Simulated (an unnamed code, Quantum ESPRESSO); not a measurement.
# Bands by layer and vacuum level of monolayer InSe, part 6 of 6

How far below the vacuum do the levels of monolayer InSe lie, and where along the normal do they sit?

What experiments report for this system:
- Band energy, depth of valence band inversion: VBM (along Gamma-K) above the upper valence band at Gamma: 50 meV (micro-ARPES; exfoliated monolayer under graphene; 100 K; Noisy data; graphene-covered monolayer; inversion depth small compared with its uncertainty). “Indirect to direct gap crossover in two-dimensional InSe revealed by ARPES”, 2019, arxiv:1901.06943.

The unnamed code and Quantum ESPRESSO 7.5; DFT, LDA, plane-wave PAW, default files, scalar-relativistic (the session's first sound run).

So far. Step 4 (Bands by layer): The largest force component on a free atom is 0.078 eV/Å. The relaxation held a dispersion term that this run leaves out, so the two needn't agree; the term doesn't enter the levels.

## (10) Quantum ESPRESSO: bands

Level of this step: DFT, LDA, plane waves, ultrasoft GBRV pseudopotentials, scalar-relativistic (Quantum ESPRESSO).

The bands are solved at chosen points on the fixed potential, and their plane-wave coefficients give each state's share by layer.

bands.in reads:

```
&control
  calculation = 'bands'
  prefix = 'pes'
  outdir = './tmp'
  pseudo_dir = './pp'
  verbosity = 'high'
/
&system
  ibrav = 0
  nat = 4
  ntyp = 2
  ecutwfc = 40.0
  ecutrho = 200.0
  occupations = 'smearing'
  nbnd = 27
  smearing = 'fd'
  degauss = 0.00147
/
&electrons
  conv_thr = 4e-09
  mixing_beta = 0.3
  electron_maxstep = 120
  mixing_mode = 'local-TF'
  diago_full_acc = .true.
/
ATOMIC_SPECIES
Se 78.9710 se_lda_v1.uspp.F.UPF
In 114.8180 in_lda_v1.4.uspp.F.UPF
CELL_PARAMETERS angstrom
 4.047329315 0.000000000 0.000000000
 -2.023664658 3.505090004 0.000000000
 0.000000000 0.000000000 20.307874640
ATOMIC_POSITIONS crystal
Se 0.333333333 0.666666667 0.626527271
In -0.000000000 -0.000000000 0.566965671
In -0.000000000 -0.000000000 0.433034329
Se 0.333333333 0.666666667 0.373472729
K_POINTS crystal
48
 0.33333333 0.33333333 0.00000000 1
 0.31666667 0.31666667 0.00000000 1
 0.30000000 0.30000000 0.00000000 1
 0.28333333 0.28333333 0.00000000 1
 0.26666667 0.26666667 0.00000000 1
 0.25000000 0.25000000 0.00000000 1
 ! [... 40 more points ...]
 0.36666667 0.26666667 0.00000000 1
 0.35000000 0.30000000 0.00000000 1
```

On the command line:

```sh
$ OMP_NUM_THREADS=1 mpirun -n 8 pw.x -nk 8 -in bands.in > bands.out
```

Numbers of over 12 decimals in the logs are rounded to 6 here.

What it wrote:

```text
[banner, memory and clock lines left out]
Program PWSCF v.7.5 starts

          URL

     Atomic positions and unit cell read from directory:
     ./tmp/pes.save/

     Message from routine setup:
     using ibrav=0 with symmetry is DISCOURAGED, use correct ibrav instead

     G-vector sticks info

     bravais-lattice index     =            0
     lattice parameter (alat)  =       7.6483  a.u.
     unit-cell volume          =    1944.1456 (a.u.)^3
     number of atoms/cell      =            4
     number of atomic types    =            2
     number of electrons       =        38.00
     number of Kohn-Sham states=           27
     kinetic-energy cutoff     =      40.0000  Ry
     charge density cutoff     =     200.0000  Ry
     Exchange-correlation=  SLA  PZ   NOGX NOGC
                           (   1   1   0   0   0   0   0)

     celldm(1)=   7.648344  celldm(2)=   0.000000  celldm(3)=   0.000000
     celldm(4)=   0.000000  celldm(5)=   0.000000  celldm(6)=   0.000000

     crystal axes: (cart. coord. in units of alat)
               a(1) = (   1.000000   0.000000   0.000000 )
               a(2) = (  -0.500000   0.866025   0.000000 )
               a(3) = (   0.000000   0.000000   5.017599 )

     reciprocal axes: (cart. coord. in units 2 pi/alat)
               b(1) = (  1.000000  0.577350 -0.000000 )
               b(2) = (  0.000000  1.154701  0.000000 )
               b(3) = (  0.000000 -0.000000  0.199299 )

     PseudoPot. # 1 for Se read from file:
     ./pp/se_lda_v1.uspp.F.UPF
     Pseudo is Ultrasoft + core correction, Zval =  6.0
     Generated by new atomic code, or converted to UPF format
     Using radial grid of  877 points,  6 beta functions with:
                l(1) =   0
                l(2) =   0
                l(3) =   1
                l(4) =   1
                l(5) =   2
                l(6) =   2
     Q(r) pseudized with  8 coefficients,  rinner =    1.300   1.300   1.300
                                                       1.300   1.300

     PseudoPot. # 2 for In read from file:
     ./pp/in_lda_v1.4.uspp.F.UPF
     Pseudo is Ultrasoft + core correction, Zval = 13.0
     Generated by new atomic code, or converted to UPF format
     Using radial grid of  889 points,  6 beta functions with:
                l(1) =   0
                l(2) =   0
                l(3) =   1
                l(4) =   1
                l(5) =   2
                l(6) =   2
     Q(r) pseudized with  6 coefficients,  rinner =    1.400   1.400   1.400
                                                       1.400   1.400

     atomic species   valence    mass     pseudopotential
     Se                6.00    78.97100     Se( 1.00)
     In               13.00   114.81800     In( 1.00)

     12 Sym. Ops. (no inversion) found

                                    s                        frac. trans.

      isym =  1     identity

 cryst.   s( 1) = (     1          0          0      )
                  (     0          1          0      )
                  (     0          0          1      )

 cart.    s( 1) = (  1.0000000 -0.0000000  0.0000000 )
                  (  0.0000000  1.0000000  0.0000000 )
                  (  0.0000000  0.0000000  1.0000000 )

      isym =  2     180 deg rotation - cart. axis [0,1,0]

 cryst.   s( 2) = (    -1          0          0      )
                  (     1          1          0      )
                  (     0          0         -1      )

 cart.    s( 2) = ( -1.0000000 -0.0000000  0.0000000 )
                  (  0.0000000  1.0000000  0.0000000 )
                  (  0.0000000  0.0000000 -1.0000000 )

      isym =  3     120 deg rotation - cryst. axis [0,0,1]

 cryst.   s( 3) = (     0          1          0      )
                  (    -1         -1          0      )
                  (     0          0          1      )

 cart.    s( 3) = ( -0.5000000 -0.8660254  0.0000000 )
[...]
isym =  4     120 deg rotation - cryst. axis [0,0,-1]

 cryst.   s( 4) = (    -1         -1          0      )
[...]
cart.    s( 4) = ( -0.5000000  0.8660254  0.0000000 )
[...]
isym =  5     180 deg rotation - cryst. axis [1,-1,0]

 cryst.   s( 5) = (     0         -1          0      )
[...]
cart.    s( 5) = (  0.5000000 -0.8660254  0.0000000 )
[...]
isym =  6     180 deg rotation - cryst. axis [2,1,0]

 cryst.   s( 6) = (     1          1          0      )
[...]
cart.    s( 6) = (  0.5000000  0.8660254  0.0000000 )
[...]
isym =  7     inv. 180 deg rotation - cart. axis [0,0,1]

 cryst.   s( 7) = (     1          0          0      )
[...]
cart.    s( 7) = (  1.0000000 -0.0000000  0.0000000 )
[...]
isym =  8     inv. 180 deg rotation - cart. axis [1,0,0]

 cryst.   s( 8) = (    -1          0          0      )
[...]
cart.    s( 8) = ( -1.0000000 -0.0000000  0.0000000 )
[...]
isym =  9     inv.  60 deg rotation - cryst. axis [0,0,1]

 cryst.   s( 9) = (    -1         -1          0      )
[...]
cart.    s( 9) = ( -0.5000000  0.8660254  0.0000000 )
[...]
isym = 10     inv.  60 deg rotation - cryst. axis [0,0,-1]

 cryst.   s(10) = (     0          1          0      )
[...]
4        Se     tau(   4) = (  -0.0000000   0.5773503   1.8739363  )

   Crystallographic axes

     site n.     atom                  positions (cryst. coord.)
         1        Se     tau(   1) = (  0.3333333  0.6666667  0.6265273  )
         2        In     tau(   2) = (  0.0000000  0.0000000  0.5669657  )
         3        In     tau(   3) = (  0.0000000  0.0000000  0.4330343  )
         4        Se     tau(   4) = (  0.3333333  0.6666667  0.3734727  )

     number of k points=    48  Fermi-Dirac smearing, width (Ry)=  0.0015
                       cart. coord. in units 2pi/alat
        k(    1) = (   0.3333333   0.5773503   0.0000000), wk =   0.0416667
        k(    2) = (   0.3166667   0.5484828   0.0000000), wk =   0.0416667
        k(    3) = (   0.3000000   0.5196152   0.0000000), wk =   0.0416667
        k(    4) = (   0.2833333   0.4907477   0.0000000), wk =   0.0416667
        k(    5) = (   0.2666667   0.4618802   0.0000000), wk =   0.0416667
        k(    6) = (   0.2500000   0.4330127   0.0000000), wk =   0.0416667
        k(    7) = (   0.2333333   0.4041452   0.0000000), wk =   0.0416667
        k(    8) = (   0.2166667   0.3752777   0.0000000), wk =   0.0416667
        k(    9) = (   0.2000000   0.3464102   0.0000000), wk =   0.0416667
        k(   10) = (   0.1833333   0.3175426   0.0000000), wk =   0.0416667
[...]
cryst. coord.
[...]
k(   44) = (   0.4166667   0.1666667   0.0000000), wk =   0.0416667
        k(   45) = (   0.4000000   0.2000000   0.0000000), wk =   0.0416667
        k(   46) = (   0.3833333   0.2333333   0.0000000), wk =   0.0416667
        k(   47) = (   0.3666667   0.2666667   0.0000000), wk =   0.0416667
        k(   48) = (   0.3500000   0.3000000   0.0000000), wk =   0.0416667

     Dense  grid:    92837 G-vectors     FFT dimensions: (  36,  36, 180)

     Smooth grid:    66635 G-vectors     FFT dimensions: (  32,  32, 160)

     The potential is recalculated from file :
     ./tmp/pes.save/charge-density

     negative rho (up, down):  3.506E-04 0.000E+00
     Starting wfcs are   26 randomized atomic wfcs +    1 random wfcs

     Band Structure Calculation
     Davidson diagonalization with overlap

     Computing kpt #:     1  of     6 on this pool

     Computing kpt #:     2  of     6 on this pool

     Computing kpt #:     3  of     6 on this pool

     Computing kpt #:     4  of     6 on this pool

     Computing kpt #:     5  of     6 on this pool

     Computing kpt #:     6  of     6 on this pool

     ethr =  1.05E-11,  avg # of iterations = 79.8

     End of band structure calculation

          k = 0.3333 0.5774 0.0000 (  8286 PWs)   bands (ev):

   -15.7000 -15.5914 -15.5321 -15.3828 -15.2527 -15.1998 -15.1820 -15.0744
   -15.0714 -14.8564 -12.8950 -12.8089  -7.2547  -6.3778  -4.8307  -4.4577
    -3.3123  -2.7766  -2.6531   1.1203   1.7783   2.6537   3.7208   4.7531
     5.7265   6.0794   6.4136

          k = 0.3167 0.5485 0.0000 (  8268 PWs)   bands (ev):

   -15.6995 -15.5908 -15.5320 -15.3824 -15.2532 -15.1991 -15.1820 -15.0770
   -15.0689 -14.8567 -12.9012 -12.8145  -7.2545  -6.3767  -4.8083  -4.4342
    -3.3413  -2.7817  -2.6271   1.1357   1.7699   2.6493   3.7322   4.7027
     5.6250   6.0243   6.3629

          k = 0.3000 0.5196 0.0000 (  8288 PWs)   bands (ev):

   -15.6982 -15.5888 -15.5319 -15.3814 -15.2547 -15.1979 -15.1822 -15.0805
   -15.0655 -14.8576 -12.9209 -12.8323  -7.2502  -6.3678  -4.7435  -4.3679
    -3.4235  -2.7979  -2.5517   1.1808   1.7510   2.6343   3.7643   4.5837
     5.4350   5.8869   6.2944

          k = 0.2833 0.4907 0.0000 (  8308 PWs)   bands (ev):

   -15.6956 -15.5849 -15.5320 -15.3797 -15.2566 -15.1967 -15.1827 -15.0837
[...]
5.2041   5.7809   6.2237

          k = 0.2667 0.4619 0.0000 (  8298 PWs)   bands (ev):

[...]
4.9524   5.7389   6.1462

          k = 0.2500 0.4330 0.0000 (  8306 PWs)   bands (ev):

[...]
4.6998   5.7613   6.0185

          k = 0.2333 0.4041 0.0000 (  8318 PWs)   bands (ev):

[...]
4.4631   5.8174   5.8391

          k = 0.2167 0.3753 0.0000 (  8322 PWs)   bands (ev):

[...]
4.2674   5.6216   5.8470

          k = 0.2000 0.3464 0.0000 (  8304 PWs)   bands (ev):

[...]
4.1774   5.4307   5.7627

          k = 0.1833 0.3175 0.0000 (  8300 PWs)   bands (ev):

[...]
4.2060   5.2432   5.6020

[...]
k = 0.4167 0.4330 0.0000 (  8308 PWs)   bands (ev):

[...]
5.1042   6.0692   6.6382

          k = 0.4000 0.4619 0.0000 (  8296 PWs)   bands (ev):

[...]
4.9971   6.1559   6.5472

          k = 0.3833 0.4907 0.0000 (  8298 PWs)   bands (ev):

[...]
5.0507   6.2377   6.4224

          k = 0.3667 0.5196 0.0000 (  8286 PWs)   bands (ev):

[...]
-15.0649 -14.8572 -12.9150 -12.8270  -7.2621  -6.3862  -4.7411  -4.3573
    -3.3908  -2.7936  -2.5894   1.1711   1.7286   2.6489   3.7399   4.5030
     5.2726   6.2761   6.3072

          k = 0.3500 0.5485 0.0000 (  8286 PWs)   bands (ev):

   -15.6997 -15.5909 -15.5320 -15.3825 -15.2533 -15.1990 -15.1820 -15.0772
   -15.0688 -14.8566 -12.9004 -12.8138  -7.2560  -6.3791  -4.8080  -4.4328
    -3.3363  -2.7812  -2.6328   1.1346   1.7670   2.6510   3.7298   4.6900
     5.5677   6.1354   6.3659

     XML data file, pseudopotentials, collected wavefunctions

```

A(k,E), total over k along the path and E. Zero: valence-band maximum.

Values in eV⁻¹, 12 rows by 16 columns, each cell a mean:
```
0.90 0.79 0.79 1.13 0.81 1.53 1.79 1.77 1.48 1.77 1.84 1.84 1.83 2.30 1.37 0.91
1.09 1.32 1.80 1.68 1.75 0.84 0.15 0.31 0.94 0.31 0.17 0.18 0.21 0.22 0.75 1.08
0.98 0.89 0.45 0.56 0.94 0.84 0.94 0.89 1.02 1.67 1.76 1.71 1.68 1.75 1.29 0.99
0.07 0.06 0.06 0.07 0.10 0.63 0.96 0.90 0.24 0.10 0.14 0.20 0.24 0.12 0.07 0.07
0.05 0.06 0.10 0.38 0.74 0.79 0.75 0.78 0.78 0.55 0.16 0.08 0.07 0.07 0.06 0.05
0.36 0.89 0.93 0.72 0.90 2.31 3.82 3.10 1.67 0.93 1.01 0.97 0.80 0.75 0.59 0.33
2.34 1.27 1.39 2.50 2.60 1.69 0.35 0.97 2.11 2.37 2.63 2.71 2.88 2.40 1.90 2.39
1.01 2.16 2.36 1.25 0.73 0.55 0.72 0.65 0.53 1.02 1.01 1.04 1.08 1.58 1.84 0.99
1.13 0.55 0.18 0.68 0.88 0.51 0.31 0.38 0.74 0.89 0.30 0.15 0.11 0.14 0.53 1.12
0.85 0.89 0.93 0.43 0.12 0.09 0.08 0.08 0.10 0.20 0.84 0.83 0.55 0.60 0.75 0.84
1.04 0.98 0.93 0.89 0.88 0.88 0.88 0.87 0.88 0.89 0.91 1.00 1.23 1.20 1.08 1.04
0.11 0.09 0.06 0.04 0.04 0.04 0.04 0.04 0.04 0.04 0.06 0.11 0.18 0.17 0.13 0.11
```
Columns: k along the path (Å⁻¹) from 0 to 2.45; rows upwards: E (eV) from -7.07 to 4.85.

Peaks of A(k,E) at the labelled points: for each region the eleven nearest the zero at most, each over 6 % of that point's highest, and the highest may be left out; weight and spread sum the levels within three half widths or 0.3 eV, so near peaks share levels. Peaks of the spectral function, the first 40 of 76 rows:

| point | weight on | E (eV) | A (1/eV) | weight near the peak | rms spread of levels (eV) |
| --- | --- | --- | --- | --- | --- |
| K | total | -5.85 | 3.24 | 1 | 0 |
| K | total | -4.97 | 3.251 | 1 | 0 |
| K | total | -3.43 | 3.44 | 1 | 0 |
| K | total | -3.05 | 3.449 | 1 | 0 |
| K | total | -1.91 | 3.408 | 1 | 0 |
| K | total | -1.33 | 4.738 | 2 | 0.062 |
| K | total | -1.29 | 4.727 | 2 | 0.062 |
| K | total | 2.53 | 3.275 | 1 | 0 |
| K | total | 3.19 | 3.295 | 1 | 0 |
| K | total | 4.05 | 3.259 | 1 | 0 |
| K | top | -5.85 | 1.117 | 0.343 | 0 |
| K | top | -4.97 | 1.477 | 0.456 | 0 |
| K | top | -3.43 | 1.459 | 0.422 | 0 |
| K | top | -3.05 | 1.573 | 0.46 | 0 |
| K | top | -1.91 | 1.332 | 0.391 | 0 |
| K | top | -1.37 | 1.801 | 0.696 | 0.059 |
| K | top | 2.53 | 0.756 | 0.227 | 0 |
| K | top | 3.19 | 1.156 | 0.355 | 0 |
| K | top | 4.05 | 0.745 | 0.225 | 0 |
| K | middle | -5.85 | 1.006 | 0.314 | 0 |
| K | middle | -4.97 | 0.296 | 0.088 | 0 |
| K | middle | -3.43 | 0.522 | 0.155 | 0 |
| K | middle | -3.05 | 0.303 | 0.08 | 0 |
| K | middle | -1.91 | 0.745 | 0.217 | 0 |
| K | middle | -1.25 | 1.757 | 0.607 | 0.046 |
| K | middle | 2.53 | 1.762 | 0.545 | 0 |
| K | middle | 3.19 | 0.982 | 0.29 | 0 |
| K | middle | 4.05 | 1.769 | 0.55 | 0 |
| Γ | total | -5.55 | 3.181 | 1 | 0 |
| Γ | total | -3.03 | 3.221 | 1 | 0 |
| Γ | total | -0.73 | 10.3 | 4 | 0.05 |
| Γ | total | -0.09 | 3.515 | 1 | 0 |
| Γ | total | 1.21 | 3.251 | 1 | 0 |
| Γ | total | 2.39 | 3.247 | 1 | 0 |
| Γ | total | 4.65 | 6.473 | 2 | 0 |
| Γ | top | -5.55 | 0.655 | 0.205 | 0 |
| Γ | top | -3.03 | 1.303 | 0.404 | 0 |
| Γ | top | -0.73 | 4.929 | 1.917 | 0.05 |
| Γ | top | -0.09 | 1.433 | 0.401 | 0 |
| Γ | top | 1.21 | 1.469 | 0.452 | 0 |

Levels are drawn here with a half width of 0.1 eV, so heights of A(k,E) don't compare between steps with other widths.

## (11) One cell, several programs

Same cell, functional and SCF mesh; potentials, basis and cutoffs are each program's own. Levels count from each run's own zero.

| quantity | unnamed code | QE |
| --- | --- | --- |
| ionisation potential, upper face (eV) | 6.03 | 6.04 |
| level at K (eV) | -1.91 | -1.91 |
| level at K (eV) | -1.37 | -1.38 |
| level at K (eV) | -1.25 | -1.25 |
| level at K (eV) | 2.51 | 2.52 |
| level at Γ (eV) | -0.78 | -0.78 |
| level at Γ (eV) | -0.68 | -0.68 |
| level at Γ (eV) | -0.10 | -0.10 |
| level at Γ (eV) | 1.22 | 1.20 |
| level at M (eV) | -1.87 | -1.87 |
| level at M (eV) | -1.65 | -1.65 |
| level at M (eV) | -1.63 | -1.63 |
| level at M (eV) | -1.05 | -1.05 |

## (12) Results

| Item | Value |
| --- | --- |
| ionisation potential | 6.03 eV |
| electron affinity (Kohn–Sham) | 4.82 eV |

The valence top of monolayer InSe lies 6.03 eV below the vacuum and the lowest empty level 4.82 eV without spin–orbit coupling (6.00 and 4.81 eV with it). The gap on the path is indirect, from a point between K and Γ to Γ; with spin–orbit coupling it is indirect, from a point between K and Γ to Γ, 1.19 eV. The scalar-relativistic gap is 0.72 eV wider than in the crystal as given, the usual direction, since the bands that disperse along the stacking narrow in few sheets; relaxation of the sheet may add to it. At 21.2 eV the valence spectrum has its highest listed peaks within 10.2 eV at 0.1 eV (Se 4p), 1.0 eV (Se 4p) and 1.7 eV (Se 4p). At 1486.7 eV the valence spectrum has its highest listed peak within 13 eV at 1.7 eV (Se 4p), and the deeper In 4d line at 13.9 eV is higher still (without the spin–orbit splitting that a measurement shows). The shell named is the one with most of the intensity, cross sections included, not always the one with most states there. In the main run, from 1486.7 eV towards hard X-rays the Se 4s share grows by 18 points, as its cross section falls more slowly with photon energy than those of the shells it gains on. With spin-orbit coupling on, the ionisation potential moves from 6.03 to 6.00 eV. The plane-wave programs agree on the ionisation potential, upper face to 0.01 eV. Over the 12 levels in this table, those of QE differ from the unnamed code's by 0.004 eV on average and 0.017 eV at most, matching each to the nearest level within 0.3 eV. No difference from the measured values is worked out, since they weren't matched one to one with these outputs. The in-plane lattice is the parent's, not this functional's own, and band edges are sensitive to such strain. Where the k-mesh misses a band edge that the path finds, ionisation potential and affinity are moved to the path's edges (step: soc). Semilocal functionals put filled localised shells such as In 4d too near the top of the filled states. The affinity uses the Kohn–Sham gap, which is too small, so the true affinity is lower and the true ionisation potential usually higher.

[Logs are printed without paths, hosts, clocks, repeated set-up lines and the standing remarks that a program may print on its own settings, such as how far it seeks lower states.]

[Hosts, paths, dates, database ids (printed as entryN), source tags and the programs' standing remarks are cut or masked in the printed files.]

[Maps of the electrostatic potential energy from the unnamed code leave out the sawtooth potential of an applied field or a dipole correction, so their vacuum need not be flat; work functions include it.]
